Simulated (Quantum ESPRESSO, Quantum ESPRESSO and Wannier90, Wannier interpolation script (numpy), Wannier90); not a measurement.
# Fe3Si: intrinsic Hall effects

How large a transverse current does the Berry curvature of Fe3Si drive, and how does it follow the filling?

Calculated with Quantum ESPRESSO and Wannier90; PBE, plane waves, spinors with spin–orbit coupling; Wannier interpolation.

Most raw output is cut from this account.

The database entry behind the starting cell is an old determination (1945), so it need not match the best structure at ambient conditions.

### 1. Set-up

The structure is cubic, space group Fm-3m (No. 225). The conventional cell has a = 5.655 Å, b = 5.655 Å, c = 5.655 Å, α = 90.00°, β = 90.00°, γ = 90.00°. Nearest to Fe lie 8 Fe at 2.45 Å and 6 Si at 2.83 Å. Fe has 4 Si at 2.45 Å and 4 Fe at 2.45 Å nearest. Nearest to Si lie 14 Fe at 2.45 to 2.83 Å. Farther neighbours are not listed.

As a file:

```cif
data_structure
_symmetry_space_group_name_H-M 'P 1'
_symmetry_Int_Tables_number 1
_cell_length_a 3.9987
_cell_length_b 3.9987
_cell_length_c 3.9987
_cell_angle_alpha 60.000
_cell_angle_beta 60.000
_cell_angle_gamma 60.000
_cell_volume 45.21
loop_
_atom_site_label
_atom_site_type_symbol
_atom_site_fract_x
_atom_site_fract_y
_atom_site_fract_z
_atom_site_occupancy
Fe1 Fe 0.50000 0.50000 0.50000 1
Fe2 Fe 0.25000 0.25000 0.25000 1
Fe3 Fe 0.75000 0.75000 0.75000 1
Si4 Si 0.00000 0.00000 0.00000 1
```

The cell is taken from the Crystallography Open Database. 

### 2. SCF on spinors

Anomalous and spin Hall currents need spin–orbit coupling here, so the states are spinors from the start. The run fixes the density and the energy scale for the windows of the Wannier step. With the coupling on, the direction of the moments lowers the symmetry and decides which components may be finite.

Starting order: parallel moments, majority spin along (0.00, 0.00, 1.00).

scf.in reads:

```
&control
  calculation = 'scf', prefix = 'w', outdir = './tmp', pseudo_dir = './pseudo'
/
&system
  ibrav = 0, nat = 4, ntyp = 2
  ecutwfc = 77
  occupations = 'smearing', smearing = 'fd', degauss = 0.003675
  nbnd = 89
  noncolin = .true., lspinorb = .true.
  starting_magnetization(1) = 0.262, angle1(1) = 0.0000, angle2(1) = 0.0000
/
&electrons
  conv_thr = 1e-09, mixing_beta = 0.4, mixing_mode = 'plain', electron_maxstep = 100
/
CELL_PARAMETERS angstrom
 0.00000000 2.82750000 2.82750000
 2.82750000 0.00000000 2.82750000
 2.82750000 2.82750000 0.00000000
ATOMIC_SPECIES
 Fe 1.0 Fe.upf
 Si 1.0 Si.upf
ATOMIC_POSITIONS crystal
 Fe 0.50000000 0.50000000 0.50000000
 Fe 0.25000000 0.25000000 0.25000000
 Fe 0.75000000 0.75000000 0.75000000
 Si 0.00000000 0.00000000 0.00000000
K_POINTS automatic
 7 7 7 0 0 0
```

Started as:

```
$ OMP_NUM_THREADS=1 mpirun -n 4 pw.x -nk 4 -in scf.in > scf.out
```

Elapsed: 2.8 min, on 4 MPI ranks of Intel Xeon Platinum 8375C at 2.90GHz (Ice Lake), shared host; 11 min of CPU time.

Numbers from this step:

```yaml
fermi_energy: 17.66 eV
magnetization: 0, 0, 5.32 μB
absolute_magnetization: 5.86 μB
```

Spin moment in the sphere by atom:

```csv
atom,x (μB),y (μB),z (μB),size
Fe1,0.00,0.00,2.60,2.60
Fe2,0.00,0.00,1.47,1.47
Fe3,0.00,0.00,1.47,1.47
Si4,0.00,0.00,-0.08,0.08
```

The run ends ferromagnetic, in the typed pattern.

### 3. Reference path

A path that lies mostly off the mesh serves as the test of the interpolation.

bands.in reads:

```
&control
  calculation = 'bands', prefix = 'w', outdir = './tmp', pseudo_dir = './pseudo', verbosity = 'low'
/
&system
  ibrav = 0, nat = 4, ntyp = 2
  ecutwfc = 77
  occupations = 'smearing', smearing = 'fd', degauss = 0.003675
  nbnd = 89
  noncolin = .true., lspinorb = .true.
  starting_magnetization(1) = 0.262, angle1(1) = 0.0000, angle2(1) = 0.0000
/
&electrons
  conv_thr = 1e-09, mixing_beta = 0.4, mixing_mode = 'plain', electron_maxstep = 100, diago_full_acc = .true.
/
CELL_PARAMETERS angstrom
 0.00000000 2.82750000 2.82750000
 2.82750000 0.00000000 2.82750000
 2.82750000 2.82750000 0.00000000
ATOMIC_SPECIES
 Fe 1.0 Fe.upf
 Si 1.0 Si.upf
ATOMIC_POSITIONS crystal
 Fe 0.50000000 0.50000000 0.50000000
 Fe 0.25000000 0.25000000 0.25000000
 Fe 0.75000000 0.75000000 0.75000000
 Si 0.00000000 0.00000000 0.00000000
K_POINTS crystal_b
6
 0.00000000 0.00000000 0.00000000 10
 0.50000000 0.00000000 0.50000000 10
 0.62500000 0.25000000 0.62500000 10
 0.37500000 0.37500000 0.75000000 10
 0.00000000 0.00000000 0.00000000 10
 0.50000000 0.50000000 0.50000000 10
```

Started as:

```
$ OMP_NUM_THREADS=1 mpirun -n 4 pw.x -nk 4 -in bands.in > bands.out
```

The job ended after 94 s (4 MPI ranks).

### 4. States on the Wannier mesh

This interface needs every point of a uniform mesh, without symmetry, and many empty states for the outer window.

nscf.in reads:

```
&control
  calculation = 'nscf', prefix = 'w', outdir = './tmp', pseudo_dir = './pseudo', verbosity = 'low'
/
&system
  ibrav = 0, nat = 4, ntyp = 2
  ecutwfc = 77
  occupations = 'smearing', smearing = 'fd', degauss = 0.003675
  nbnd = 150
  noncolin = .true., lspinorb = .true.
  starting_magnetization(1) = 0.262, angle1(1) = 0.0000, angle2(1) = 0.0000
  nosym = .true., noinv = .true.
/
&electrons
  conv_thr = 1e-09, mixing_beta = 0.4, mixing_mode = 'plain', electron_maxstep = 100, diago_full_acc = .true.
/
CELL_PARAMETERS angstrom
 0.00000000 2.82750000 2.82750000
 2.82750000 0.00000000 2.82750000
 2.82750000 2.82750000 0.00000000
ATOMIC_SPECIES
 Fe 1.0 Fe.upf
 Si 1.0 Si.upf
ATOMIC_POSITIONS crystal
 Fe 0.50000000 0.50000000 0.50000000
 Fe 0.25000000 0.25000000 0.25000000
 Fe 0.75000000 0.75000000 0.75000000
 Si 0.00000000 0.00000000 0.00000000
K_POINTS crystal
64
 0.0000000000 0.0000000000 0.0000000000 0.01562500
 0.0000000000 0.0000000000 0.2500000000 0.01562500
 0.0000000000 0.0000000000 0.5000000000 0.01562500
 ... (the rest of the uniform mesh)
```

Started as:

```
$ OMP_NUM_THREADS=1 mpirun -n 4 pw.x -nk 4 -in nscf.in > nscf.out
```

Wall time 3.6 min (4 MPI ranks); 14 min of CPU time.

### 5. The interface to Wannier90

Overlaps between neighbouring points give spreads and the position operator; the spin matrices serve the spin current.

pw2wan.in reads:

```
&inputpp
  outdir = './tmp', prefix = 'w', seedname = 'w'
  write_mmn = .true., write_amn = .true., write_spn = .true., spn_formatted = .true.
/
```

Started as:

```
$ OMP_NUM_THREADS=1 mpirun -n 4 pw2wannier90.x -in pw2wan.in > pw2wannier90.out
```

The job ended after 58 s (4 MPI ranks).

### 6. Subspace and localisation

Wannier90 first disentangles the subspace, then fixes the gauge.

w.win reads:

```
num_wann = 62
num_bands = 126
exclude_bands = 1-24
dis_win_max = 60.82
dis_froz_max = 20.66
dis_num_iter = 200
dis_conv_tol = 1e-7
dis_mix_ratio = 0.8
num_iter = 200
conv_tol = 1e-6
conv_window = 4
num_print_cycles = 50
guiding_centres = true
spinors = true
spn_formatted = true
write_u_matrices = true
begin projections
f=0.500000,0.500000,0.500000:s;p;d
f=0.250000,0.250000,0.250000:s;p;d
f=0.750000,0.750000,0.750000:s;p;d
f=0.000000,0.000000,0.000000:s;p
end projections
begin unit_cell_cart
ang
 0.00000000 2.82750000 2.82750000
 2.82750000 0.00000000 2.82750000
 2.82750000 2.82750000 0.00000000
end unit_cell_cart
begin atoms_frac
Fe 0.50000000 0.50000000 0.50000000
Fe 0.25000000 0.25000000 0.25000000
Fe 0.75000000 0.75000000 0.75000000
Si 0.00000000 0.00000000 0.00000000
end atoms_frac
mp_grid = 4 4 4
begin kpoints
 0.0000000000 0.0000000000 0.0000000000
 0.0000000000 0.0000000000 0.2500000000
 0.0000000000 0.0000000000 0.5000000000
 ... (the rest of the uniform mesh)
end kpoints
```

Started as:

```
$ OMP_NUM_THREADS=1 mpirun -n 4 wannier90.x w > wannier90.out
```

Numbers from this step:

- gauge-invariant spread: 37.65 Å²
- diagonal spread: 7.65e-4 Å²
- off-diagonal spread: 8.224 Å²
- total spread: 45.88 Å²

### 7. Check of the interpolation

Before any sum the model is held against the path.

w.win reads:

```
(the same file with)
geninterp = true
```

Started as:

```
$ OMP_NUM_THREADS=1 postw90.x w > geninterp.out
```

Wannier model against the run's bands. The electronic bands at the labelled points (eV, zero at the Fermi level; # counts the bands kept):

```csv
point,#23,#24,#25,#26,#27,#28,#29,#30
Γ,-0.44,0.58,0.60,0.62,1.53,1.53,1.65,1.65
halfway,-0.46,-0.18,-0.17,0.34,1.11,1.41,1.48,1.55
X,-0.56,-0.55,-0.47,-0.34,-0.33,0.06,0.15,0.60
halfway,-0.55,-0.50,-0.44,-0.40,-0.26,0.06,0.36,0.41
U,-0.79,-0.58,-0.52,-0.34,-0.08,0.10,0.27,0.89
halfway,-0.80,-0.75,-0.68,-0.24,-0.10,0.20,0.31,0.98
K,-0.81,-0.58,-0.52,-0.34,-0.08,0.11,0.26,0.87
halfway,-0.42,-0.40,0.00,0.09,1.32,1.35,1.43,1.45
Γ,-0.44,0.58,0.60,0.62,1.53,1.53,1.65,1.65
halfway,-0.52,-0.02,0.08,0.09,1.29,1.43,1.44,1.55
L,-0.84,-0.72,-0.49,-0.47,-0.45,1.14,1.15,1.37
```

The same for DFT:

```csv
point,#23,#24,#25,#26,#27,#28,#29,#30
Γ,-0.44,0.58,0.60,0.62,1.53,1.53,1.65,1.65
X,-0.56,-0.55,-0.47,-0.34,-0.33,0.06,0.15,0.60
U,-0.79,-0.59,-0.51,-0.35,-0.08,0.11,0.32,0.89
K,-0.80,-0.59,-0.51,-0.35,-0.08,0.11,0.32,0.88
Γ,-0.44,0.58,0.60,0.62,1.53,1.53,1.65,1.65
L,-0.84,-0.72,-0.49,-0.47,-0.45,1.14,1.15,1.37
```

Numbers from this step:

```yaml
miss_along_the_path_near_the_fermi_energy_r_m_s: 0.0086 eV
miss_along_the_path_near_the_fermi_energy_largest: 0.0748 eV
```

### 8. Hall conductivity by postw90

postw90 sums the same curvature point by point at zero temperature, here on a coarse mesh as a check of size and sign.

w.win reads:

```
(the same file with)
berry = true
berry_task = ahc
berry_kmesh = 12 12 12
berry_curv_adpt_kmesh = 3
berry_curv_adpt_kmesh_thresh = 100
fermi_energy_min = 16.6602
fermi_energy_max = 18.6602
fermi_energy_step = 0.1
```

Started as:

```
$ OMP_NUM_THREADS=1 mpirun -n 4 postw90.x w > ahc.out
```

T = 0 K, mesh [12, 12, 12]. Anomalous Hall conductivity against shift of the Fermi energy, zero at the Fermi energy typed for the model:

```csv
shift of the Fermi energy (eV),yz (S/cm),zx (S/cm),xy (S/cm)
-1.000,1.3,3.5,-303
-0.900,-8.4,-11.5,-478
-0.800,-11.1,11.2,-329
-0.700,9.1,6.6,-461
-0.600,68.1,31.5,-384
-0.500,30,-32.4,-1714
-0.400,-6.3,11.8,-1161
-0.300,4.7,-0.3,-474
-0.200,2,-4.1,-182
-0.100,0.1,-0.6,-138
0.000,0.9,10.1,-272
0.100,0.9,8.8,-275
0.200,-0.7,-0.9,-214
0.300,2,-19.8,-53.1
0.400,-49.8,41.5,-109
0.500,-27.7,9.6,-170
0.600,-9,31,35.4
0.700,-4.2,-5.3,-227
0.800,-1,0,-67.2
0.900,-18.5,6.2,-240
1.000,27.7,-25.1,-132
```

The scan is centred on the Fermi energy typed for the model. At zero temperature and on this coarse mesh it is a rough check: at zero shift it gives (1, 10, -272) S/cm, and the dense sum at 300 K, made further on, gives (0, 0, -199) at a Fermi energy moved by +25 meV.

### 9. Interpolation on dense meshes

Now the model is summed over the zone. Several meshes show the convergence; the finer ones use the symmetry of the state to skip equivalent points.

A script takes Wannier90's subspace and gauge as they are, with no iterations of its own, and reads the exact spin matrices. Pairs of states closer than 0.02 eV are damped in the spin and orbital sums (the key broadening serves the optics alone). Meshes are rounded to multiples of the Wannier mesh, and the results are averaged over the point group, which imposes its zeros and equalities. Vectors are given as (σ_yz, σ_zx, σ_xy). The axis is that of the majority spin, which the programs print as a positive magnetization (up less down electrons); the magnetic moment of electrons points against their spin, so papers that count along it give the other sign.

berry.in reads:

```
seed = w
model = wannier90
reduce_mesh = true
fermi_energy = 17.66020
temperature = 300
threads = 4
electrons = 28
moments = -0.000 -0.000 2.600  -0.000 -0.000 1.471  -0.000 -0.000 1.471  -0.000 -0.000 -0.078
meshes = 20 20 20  44 44 44  64 64 64
outer_window = 6.01 60.82
frozen_window = 6.01 20.66
broadening = 0.05
plane = -0.5 -0.0 -0.5  1 0 0  0 0 1
plane_points = 61
node_window = 0.2
node_mesh = 10
```

Started as:

```
$ python berry.py berry.in
```

Counting electrons on the dense mesh moves the Fermi energy by +25 meV from the typed one; the mesh and smearing of the self-consistent run and the miss of the model all enter. All sums of the script use the moved value.

The model follows the run's bands within 1.5 eV of the Fermi energy to 8.6 meV r.m.s. and 75 meV at worst, inside the 50 and 400 meV that were set as limits.

On the meshes from coarse to fine the Hall conductivity along the spin axis at 300 K reads -186, -214 and -199 S/cm. The last step changes it by about 7 %.

On the meshes from coarse to fine the spin Hall component z:xy at 300 K reads 43, 38 and 41 (hbar/e) S/cm. The last step changes it by about 7 %.

T = 300 K, mesh [64, 64, 64]. Anomalous Hall conductivity, xy against shift of the Fermi energy, zero at the neutral filling:

shift of the Fermi energy (eV), anomalous Hall conductivity, xy (S/cm) and a bar from the least value:
```
    -1.50         86 ##################
    -1.40         50 ##################
    -1.30       -318 ##############
    -1.20       -483 ############
    -1.10       -330 ##############
    -1.00       -312 ##############
    -0.90       -578 ###########
    -0.80       -386 #############
    -0.65       -887 ########
    -0.55      -1399 ##
    -0.45      -1618 
    -0.35      -1141 #####
    -0.25       -342 ##############
    -0.15       -201 ###############
    -0.05       -178 ###############
     0.00       -199 ###############
     0.05       -266 ##############
     0.15       -250 ###############
     0.25       -134 ################
     0.35       -152 ################
     0.45       -120 ################
     0.55       -137 ################
     0.65       -148 ################
     0.80       -140 ################
     0.90          7 #################
     1.00        319 #####################
     1.10        553 #######################
     1.20         74 ##################
     1.30        107 ##################
     1.40       1188 ##############################
     1.50        829 ##########################
```

T = 300 K, mesh [64, 64, 64]. Table of spin Hall conductivity, z:xy by shift of the Fermi energy, zero at the neutral filling:

shift of the Fermi energy (eV), spin Hall conductivity, z:xy ((hbar/e) S/cm) and a bar from the least value:
```
    -1.50       -174 ####
    -1.35       -150 #####
    -1.20       -182 ####
    -1.05        -66 ########
    -0.95       -279 
    -0.80       -215 ###
    -0.65       -155 #####
    -0.50        189 ###################
    -0.35        478 ##############################
    -0.20        101 ###############
    -0.05         35 ############
     0.00         41 #############
     0.05         64 ##############
     0.20        101 ###############
     0.35        115 ################
     0.50         74 ##############
     0.65         63 ##############
     0.80         50 #############
     0.95       -110 #######
     1.05       -103 #######
     1.20        169 ##################
     1.35         79 ##############
     1.50        466 ##############################
```

Sign(Ω) log10(1 + |Ω|/Å²), Ω along z of the filled states over k along [1.0, 0.0, 0.0] and k along [0.0, 0.0, 1.0].

Values, 12 rows by 16 columns, each cell a mean:
```
-0.19 -0.06  0.19  0.15  0.10  0.05  0.02  0.01  0.02  0.03  0.05  0.11  0.14  0.09 -0.07 -0.20
 0.11  0.06  0.18  0.14  0.07  0.02  0.02  0.04  0.07  0.11  0.13  0.13  0.17  0.26  0.05  0.02
 0.14  0.15  0.13  0.13  0.11  0.06  0.02  0.28  0.40  0.24  0.11  0.10  0.12  0.15  0.20  0.12
 0.09  0.07  0.05  0.13 -0.27 -0.56 -0.31  0.35  0.26  0.33  0.23  0.09  0.10  0.11  0.14  0.11
 0.04  0.03  0.06  0.01 -0.57 -0.09  0.00  0.07  0.07  0.07  0.06  0.39  0.14  0.12  0.09  0.04
 0.02  0.02  0.08  0.25  0.32  0.02  0.07  0.07  0.08  0.08  0.07  0.31  0.45  0.10  0.03  0.02
 0.01  0.03  0.12  0.47  0.31  0.07  0.07  0.08  0.09  0.08  0.04  0.36  0.25  0.07  0.01  0.01
 0.04  0.08  0.13  0.16  0.42  0.08  0.08  0.07  0.08  0.02 -0.05 -0.55  0.00  0.05  0.03  0.04
 0.10  0.12  0.09  0.07  0.08  0.21  0.32  0.25  0.38 -0.26 -0.50 -0.25  0.14  0.07  0.07  0.08
 0.12  0.18  0.13  0.09  0.07  0.08  0.22  0.40  0.27  0.03  0.08  0.13  0.12  0.05  0.10  0.13
 0.01  0.05  0.25  0.14  0.11  0.11  0.09  0.06  0.04  0.04  0.05  0.07  0.07  0.08  0.04  0.10
-0.21 -0.08  0.06  0.14  0.13  0.06  0.03  0.01  0.01  0.03  0.05  0.08  0.12  0.20 -0.03 -0.18
```
Columns: k along [1.0, 0.0, 0.0] from -0.5 to 0.5; rows upwards: k along [0.0, 0.0, 1.0] from -0.5 to 0.5.

Touching points found near the Fermi energy:

```csv
k1,k2,k3,lower band of the model,E - EF (eV),Chern number (0: line or unresolved)
0.0209,-0.1974,-0.1901,26,-0.042,0
0.2327,0.0099,0.2463,26,-0.15,0
0.2202,0.2201,0.2163,27,0.155,0
-0.2795,-0.4983,0.2222,30,-0.008,0
0.4937,-0.2821,0.2095,30,-0.005,0
0.4239,-0.3557,0.0692,30,0.048,0
0.1602,0.3142,0.1592,27,0.122,0
-0.3623,0.4238,0.0596,30,0.046,0
-0.216,-0.2161,-0.2122,27,0.168,0
0.3137,0.1611,0.1602,27,0.122,0
0.2885,-0.4879,-0.1964,30,0.001,0
-0.4998,0.2797,-0.2209,30,-0.008,0
-0.4245,-0.0594,0.3645,30,0.045,0
-0.0576,-0.4228,0.3664,30,0.045,0
0.4231,0.0572,-0.3661,30,0.046,0
0.0567,0.4227,-0.3664,30,0.046,0
-0.4233,0.2114,-0.3649,30,0.045,0
0.2116,-0.423,-0.362,30,0.044,0
0.4679,0.2174,-0.3151,29,-0.019,0
0.205,0.4566,-0.3386,29,-0.003,0
0.2175,0.0037,0,27,0.161,0
-0.2116,0.4222,0.3624,30,0.044,0
0.0035,0.2175,-3.00e-4,27,0.16,0
-0.4302,-0.1794,0.3905,29,0.056,0
0.424,-0.2115,0.3643,30,0.044,0
-0.1507,-0.4001,0.4517,29,0.165,0
-0.2431,-0.4998,0.257,29,-0.033,0
-0.4995,-0.2431,0.2574,29,-0.033,0
-0.3144,-0.155,-0.154,27,0.121,0
-0.0029,-0.0029,0.2195,27,0.146,0
-0.1578,-0.3145,-0.157,27,0.121,0
-0.4808,0.2315,-0.2486,29,-0.029,0
0.2955,0.4824,-0.2233,30,0.005,0
0.2425,0.4955,-0.2615,29,-0.033,0
0.2409,-0.2504,0.4912,29,-0.034,0
-0.2582,0.2506,0.4914,29,-0.035,0
-0.4219,-0.1719,0.4061,29,0.08,0
-0.2112,-0.4624,0.3274,29,-0.011,0
```

### 10. Spin Hall conductivity by postw90

postw90 gives one component by its own formula, as a check of size and sign.

w.win reads:

```
(the same file with)
berry = true
berry_task = shc
shc_method = qiao
berry_kmesh = 12 12 12
shc_alpha = 1
shc_beta = 2
shc_gamma = 3
kubo_adpt_smr = false
kubo_smr_fixed_en_width = 0.1
fermi_energy_min = 16.6602
fermi_energy_max = 18.6602
fermi_energy_step = 0.1
```

Started as:

```
$ OMP_NUM_THREADS=1 mpirun -n 4 postw90.x w > shc.out
```

T = 0 K, mesh [12, 12, 12]. The spin Hall conductivity, z:xy by shift of the Fermi energy, zero at the Fermi energy typed for the model:

```csv
shift of the Fermi energy (eV),"spin Hall conductivity, z:xy ((hbar/e) S/cm)"
-1.000,-68.8
-0.900,-232
-0.800,-236
-0.700,-88.9
-0.600,-202
-0.500,-173
-0.400,610
-0.300,148
-0.200,134
-0.100,33.7
0.000,0
0.100,28.6
0.200,16.7
0.300,36.3
0.400,34.2
0.500,57.5
0.600,26.3
0.700,80.2
0.800,14.7
0.900,-34.8
1.000,49.6
```

The scan is centred on the Fermi energy typed for the model. At zero temperature and on this coarse mesh it is a rough check: at zero shift it gives 0, and the dense sum at 300 K gave 40.7 for this component, at a Fermi energy moved by +25 meV. The two also damp close pairs of states differently (0.1 and 0.02 eV), which matters where spin–orbit splittings are that small.

### 11. Size in conductance quanta

The volume an atom is 11.30 Å³, and its cube root, d = 2.24 Å, serves as a length scale. One conductance quantum over that length gives (e²/h)/d = 3.874×10⁻⁵ S / 2.24×10⁻⁸ cm = 1729 S/cm. The computed -199 S/cm is -0.12 of that. For a sample with a resistivity of 50 μΩ cm (σ = 2×10⁴ S/cm, a value assumed for the example) the Hall angle would be -199/20000 = -0.99 %.

### 12. Outcome

```
state                                                     : ferromagnetic
anomalous Hall conductivity at 300 K (yz, zx, xy)         : 0, 0, -199 S/cm
anomalous Nernst conductivity at 300 K                    : 0, 0, 0.65 A/(m K), in doubt
spin Hall conductivity z:xy (spin:current,field) at 300 K : 41 (hbar/e) S/cm
Wannier functions                                         : 62, miss along the path 8.6 meV r.m.s. near the Fermi energy
```

In words: At 300 K the intrinsic Hall conductivity along the spin axis is -199 S/cm. The spin Hall conductivity z:xy is 41 (hbar/e) S/cm (in doubt, see below). Within ±1.0 eV this spin Hall component is largest in size, about 585, with the Fermi energy shifted by -0.40 eV, and it changes sign in that range; away from zero shift the mesh wasn't checked. In doubt: the Nernst value (not checked against a second model) and the spin Hall value (on the coarsest mesh the averaging over the point group removed a part that isn't small against it). A shift of the Fermi energy by ±0.1 eV moves the largest component between -286 and -178 S/cm. The curvature is concentrated in small spots (up to 237 Å² on the map), which is why the sums need dense meshes. In the results only the spin Hall component with the spin along the moments is given; where spin–orbit splittings are small, it also hangs on the damping of close pairs (0.02 eV here). Only the intrinsic part is computed; wherever there are carriers, scattering adds side-jump and skew parts of either sign. The typed magnetic state was kept; it was not shown to be the lowest, and a real sample may order otherwise.

[Logs and program files are shortened in this print: banners, set-up blocks, solver, clock and traceback lines can be left out without a mark of their own.]

[Logs are printed without paths, hosts, clocks, repeated set-up lines and the standing remarks that a program may print on its own settings, such as how far it seeks lower states.]

[Hosts, paths, dates, database ids (printed as entryN), source tags and the programs' standing remarks are cut or masked in the printed files.]

[Where a cell is said to come from a database of computed structures, the database is the Materials Project.]

[Lattice constants of own cells that a recipe calls measured were typed without a cited source.]

[This study's Quantum ESPRESSO runs used version 7.5.]
